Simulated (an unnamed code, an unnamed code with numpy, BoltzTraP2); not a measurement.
# NaC: polar coupling, polarons and model mobilities

Estimate the carrier mobilities of NaC from masses, dielectric constants, phonons and deformation potentials.

Calculated with the unnamed code; DFT PBE, scalar-relativistic, plane waves, PAW.

This is a report of a sequence of runs, with most program output left out.

### Step 1. The structure

Symmetry: Immm, No. 71, orthorhombic system. Conventional cell: a = 4.174 Å, b = 5.432 Å, c = 6.371 Å, α = 90.00°, β = 90.00°, γ = 90.00°. Nearest to Na lie 6 C at 2.60 to 2.72 Å. Nearest to C lie 1 C at 1.26 Å and 6 Na at 2.60 to 2.72 Å. Farther neighbours are not listed.

### Step 2. Tighter thresholds

The runs that follow take small differences, which need a base closer to rest than an ordinary relaxation gives.

input.yaml reads:

```yaml
crystal:
  lattice:
    - [-2.0869178691, 2.7160474092, 3.1854047785]
    - [2.0869178691, -2.7160474092, 3.1854047785]
    - [2.0869178691, 2.7160474092, -3.1854047785]
  atoms:
    - { symbol: Na, position: [0.7553244497, 0.7553244497, 0.0] }
    - { symbol: Na, position: [0.2446755503, 0.2446755503, 0.0] }
    - { symbol: C, position: [0.6161426925, 0.0, 0.6161426925] }
    - { symbol: C, position: [0.3838573075, 0.0, 0.3838573075] }
kpoints:
  mp_grid: { grid: [8, 8, 8] }
hamiltonian:
  xc: pbe
scf:
  occupations: { method: fixed }
output:
  forces: true
  stress: true
  eigenvalues: true
relax:
  adjacent_minimum: "off"
  f_tol: 0.001
  max_steps: 60
  cell: { stress_tol: 0.01 }
```

Started as:

```console
dft run input.yaml --threads 2 --pin off --max-ram 5120MiB --backend cpu --events-out ev --progress --plain --runs-dir out
```

Run time: 10 s. Hardware: 2 threads of Arm Neoverse V2, shared host; peak memory 0.39 GiB; 20 s of CPU time.

Little changed from the start: no atom moved by 0.005 Å and no cell edge by 0.1 %.

Numbers from this step:

```yaml
free_energy: -3473.8327 eV
pressure: -6.21e-4 GPa
energy_per_atom: -868.4582 eV
volume_per_atom: 18.05 Å³
vbm_k: 0.25, 0.25, 0.25
cbm_k: 0, 0, -0.5
gap_on_the_ground_state_mesh: 3.502 eV
direct_gap_on_the_ground_state_mesh: 3.535 eV
```

### Step 3. Effective masses

The curvature is taken from levels at small steps around each extremum, in 13 directions and at two step lengths.

input.yaml reads:

```yaml
crystal:
  lattice:
    - [-2.0871819034, 2.7154634193, 3.1853333038]
    - [2.0871819034, -2.7154634193, 3.1853333038]
    - [2.0871819034, 2.7154634193, -3.1853333038]
  atoms:
    - { symbol: Na, position: [0.7551457226, 0.7551457226, 0.0] }
    - { symbol: Na, position: [0.2448542774, 0.2448542774, 0.0] }
    - { symbol: C, position: [0.6161670949, 0.0, 0.6161670949] }
    - { symbol: C, position: [0.3838329051, 0.0, 0.3838329051] }
kpoints:
  mp_grid: { grid: [8, 8, 8] }
hamiltonian:
  xc: pbe
scf:
  occupations: { method: gaussian, width: 0.01 }
  n_extra_bands: 10
output:
  eigenvalues: true
  eigenstates:
    kpoints:
      - [0.0, 0.0, -0.5]
      - [-0.002657483, 0.002657483, -0.497342517]
      - [0.003457435, -0.003457435, -0.496542565]
      - [0.004055692, 0.004055692, -0.504055692]
      - [0.000565652, -0.000565652, -0.4956761]
      - [-0.0043239, 0.0043239, -0.500565652]
      - [0.000988684, 0.004746931, -0.500988684]
      - [-0.004746931, -0.000988684, -0.495253069]
      [... 151 more points cut here ...]
checkpoint:
  read: start.run
  write: ck
  compress: false
  write_wavefunctions: false
  write_every: 100000
```

Run time: 5.6 s. Hardware: 2 threads; peak memory 0.38 GiB.

This step gave:

```
free energy                     : -3473.8325 eV
energy per atom                 : -868.4581 eV
gap                             : 3.502 eV
least direct gap at the extrema : 3.535 eV
```

Principal masses from central differences at 0.008 and 0.03 1/Å; none where several bands meet, where no mass tensor could be fitted or where the gap at the point is too small for a parabola. Band extrema:

```csv
band,point,k1,k2,k3,valleys in the zone,degeneracy,E - E_VBM (eV),direct gap there (eV),m1 (m_e),m2 (m_e),m3 (m_e),DOS mass of one valley (m_e),conductivity mass (m_e),non-parabolicity (1/eV)
conduction,T,0,0,-0.5,2,1,3.502,3.535,0.727,0.737,1.33,0.893,0.861,-
conduction,Γ,0,0,0,1,1,4.399,5.069,0.895,1.79,4.78,1.97,1.59,-
valence,W,0.25,0.25,0.25,2,1,0,3.808,0.89,5.12,12.6,3.86,2.15,-
```

The refined gap is 3.502 eV, within a few meV of the value on the ground-state mesh.

### Step 4. Deformation potentials

Levels of different cells share no zero. Differences between bands need none; single edges are taken against the potential at the nuclei and a deep semicore band.

This step: DFT PBE, scalar-relativistic, plane waves, PAW (unnamed code with numpy post-processing).

Numbers from this step:

| Property | Result |
| --- | --- |
| modulus for uniform scaling (Voigt) | 30.2 GPa |
| conduction volume potential | 3.217 eV, from the deepest semicore band |
| valence volume potential | 2.311 eV, from the deepest semicore band |
| longitudinal constants | 45.9, 80.9, 58.4 GPa, along x, y and z of the run's Cartesian frame, ions relaxed |
| effective acoustic potentials | 3.36, 2.46 eV, electrons and holes, as the scattering model takes them: the volume part, with a shear part where a uniaxial potential or b and d were obtained; below cubic symmetry the r.m.s. over the strain directions that were run, each counted once |
| bulk modulus | 28.6 GPa |
| volume deformation potential of the gap | 0.905 eV, dE_gap/dlnV |
| pressure coefficient of the gap | -25.7 meV/GPa |

Central differences at +-0.005; hydro per unit volume strain; mean over a degenerate set; potential at the nuclei: smooth potential under a Gaussian of 0.2 Å, mean over atoms; neither reference gives absolute potentials. Deformation, by row:

```csv
strain,band,point,kx (Å⁻¹),ky (Å⁻¹),kz (Å⁻¹),"dE/d(strain), from the electrostatic potential at the nuclei (eV)",the same from the deepest semicore band (eV),lowest branch less the mean (eV),highest branch less the mean (eV)
hydro,conduction,T,0.753,-0.578,0,2.399,3.217,-,-
hydro,valence,W,0.753,-0.578,-0.493,1.493,2.311,-,-
xx,conduction,T,0.753,-0.578,0,2.454,3.271,-,-
xx,valence,W,0.753,-0.578,-0.493,1.302,2.119,-,-
yy,conduction,T,0.753,-0.578,0,3.56,4.348,-,-
yy,valence,W,0.753,-0.578,-0.493,0.73,1.518,-,-
zz,conduction,T,0.753,-0.578,0,1.214,2.049,-,-
zz,valence,W,0.753,-0.578,-0.493,2.528,3.363,-,-
```

One per cent more volume, by uniform scaling, moves the gap of 3.50 eV by +9 meV.

### Step 5. Zone-centre phonons and dielectric response

Polar scattering is set by the two dielectric constants and the longitudinal optical modes, which linear response at the zone centre gives.

This step: DFT PBE, scalar-relativistic, plane waves, PAW (unnamed code).

input.yaml, the sections that differ from step 3:

```yaml
scf:
  occupations: { method: fixed }
output:
  eigenvalues: true
phonons:
  method: dfpt
  dielectric: true
  rigid_motions: translations
# crystal, kpoints, hamiltonian: as in step 3
# checkpoint: removed
```

It took 2.3 min on 2 threads; peak memory 1.3 GiB.

Numbers from this step:

```
free energy     : -3473.8327 eV
energy per atom : -868.4582 eV
CBM k           : -0.5, -0.5, 0
point group     : mmm
```

ε∞:

```
2.44 0.00 0.00
0.00 2.93 0.00
0.00 0.00 2.49
```

ε₀ (ions relaxed, fixed cell):

```
5.96 0.00 0.00
0.00 5.98 0.00
0.00 0.00 5.90
```

Born charge (rows field, columns displacement) (e), principal values of the symmetric part by kind of site:

```
atom  atoms with these values    low  middle   high   mean
 Na1                        2   0.96    1.01   1.01   0.99
  C3                        2  -1.01   -1.01  -0.96  -0.99
```

In full for Na1:

```
1.01 0.00 0.00
0.00 0.96 0.00
0.00 0.00 1.01
```

No LO-TO term; unit eigenvectors of the mass-weighted matrix. Modes at Γ, with each element's share of the kinetic energy:

```
mode  frequency (cm⁻¹)  symmetry  Na %  C %
   1               0.0         -    66   34
   2               0.0         -    66   34
   3               0.0         -    66   34
   4             154.0       B2g   100    0
   5             186.5       B3g    98    2
   6             205.2        Ag   100    0
   7             224.9         -    34   66
   8             225.0         -     0  100
   9             226.8         -    34   66
  10             228.2         -    34   66
  11             229.2         -     2   98
  12            1857.4        Ag     0  100
```

Displacements in mode 4 (154.0 cm⁻¹), the largest set to 1:
```
Na1 -1.00  0.00  0.00
Na2  1.00  0.00  0.00
C3   0.00  0.00  0.00
C4   0.00  0.00  0.00
```

Displacements in mode 5 (186.5 cm⁻¹), the largest set to 1:
```
Na1  0.00  1.00  0.00
Na2  0.00 -1.00  0.00
C3   0.00  0.00 -0.21
C4   0.00  0.00  0.21
```

The ions raise the dielectric constant from 2.62 to 5.95, as means over the axes. At Γ itself the modes leave out the LO-TO term; with it the longitudinal polar modes lie above their transverse partners.

### Step 6. Polaron and mobility models

The masses and dielectric data now enter closed formulas: Feynman's polaron for polar coupling.

This step: DFT PBE, scalar-relativistic, plane waves, PAW (unnamed code with numpy post-processing).

Isotropic Froehlich model, one effective LO mode; binding, v, w, mass and radius near 0 K, while the mobility takes v and w at 300 K. Polarons, by row:

```csv
carrier,Froehlich alpha,alpha hw (meV),Feynman binding energy (meV),v,w,model mass v²/w² (band masses),radius (Å),Hellwarth mobility at 300 K (cm²/Vs)
electron,3.61,153,163,3.53,2.39,2.18,12.6,5.3
hole,7.51,318,381,6.76,1.46,21.5,3.29,0.326
```

Polar modes alone. Electron mobility, Hellwarth polaron against temperature:

```csv
temperature (K),"electron mobility, Hellwarth polaron (cm²/Vs)"
100,67
150,17.7
200,9.42
300,5.3
400,4.11
500,3.55
700,3.02
```

Polar modes alone. Table of hole mobility, Hellwarth polaron by temperature:

```
temperature (K)  hole mobility, Hellwarth polaron (cm²/Vs)
            100                                       7.78
            150                                       1.66
            200                                      0.719
            300                                      0.326
            400                                      0.248
            500                                      0.229
            700                                      0.228
```

Formulas: α = (e²/4πε₀ħ)(1/ε∞ − 1/ε₀)√(m/2ħω) with the density-of-states mass of one valley; Feynman's variational v and w at temperature (Ōsaka), with Hellwarth's mobility on the conductivity mass; acoustic rate ∝ D² kT g(E)/C; Brooks–Herring impurities; elastic rates added at each energy, and the polar term solved with its in-scattering on Rode's ladder of energies E ± ħω; hydrogenic level 13.6 eV · m/ε₀² on the conductivity mass.

The models took:

| Quantity | Value |
| --- | --- |
| masses from | DFT PBE, scalar-relativistic, plane waves, PAW  |
| coupling from | DFT PBE, scalar-relativistic, plane waves, PAW  |
| ε∞ | 2.621  |
| ε static | 5.945  |
| LO energy | 42.41 meV, effective (Hellwarth-Biaggio B) |
| longitudinal modulus | 61.7 GPa |
| potential reference | deepest semicore band  |
| electron DOS mass | 0.893 m_e, one valley and band |
| electron conductivity mass | 0.861 m_e |
| electron valleys or bands | 2  |
| hole DOS mass | 3.86 m_e, one valley and band |
| hole conductivity mass | 2.15 m_e |
| hole valleys or bands | 2  |

### Step 7. Outcome

```
electron polaron : α = 3.61, binding 163 meV, Hellwarth mobility (polar modes) 5.3 cm²/Vs at 300 K
hole polaron     : α = 7.51, binding 381 meV, Hellwarth mobility (polar modes) 0.326 cm²/Vs at 300 K
```

The electron couples with intermediate strength. The hole couples strongly (α over 6): the continuum model fails near the lattice spacing, and a small polaron is likely. No relaxation-time mobility is given for the electron: its polar coupling is too strong for a scattering picture. No relaxation-time mobility is given for the hole: its polar coupling is too strong for a scattering picture. The continuum model cannot tell whether a carrier traps itself on a few atoms, as holes do in many halides and oxides. The polaron radius of the hole lies under the size of the cell, where the continuum picture fails. The pressure coefficient in the table follows from the strain along each axis, since pressure strains this cell unevenly. The masses differ strongly by direction, which one averaged mobility hides. These are closed-form models on parabolic, isotropic bands, good for trends. They leave out intervalley, optical deformation and piezoelectric scattering, so where polar coupling is weak the mobilities can be several times too high, for holes up to ten times. Semilocal functionals usually give gaps that are too small, and light masses that are too light along with them. Below cubic symmetry pressure strains the axes unequally, so the pressure coefficient is built from the potentials along the axes and differs from −a/B.

[Launcher and loader lines and one remark on files are left out of these logs.]

[Logs are printed without paths, hosts, clocks, repeated set-up lines and the standing remarks that a program may print on its own settings, such as how far it seeks lower states.]

[Hosts, paths, dates, database ids (printed as entryN), source tags and the programs' standing remarks are cut or masked in the printed files.]
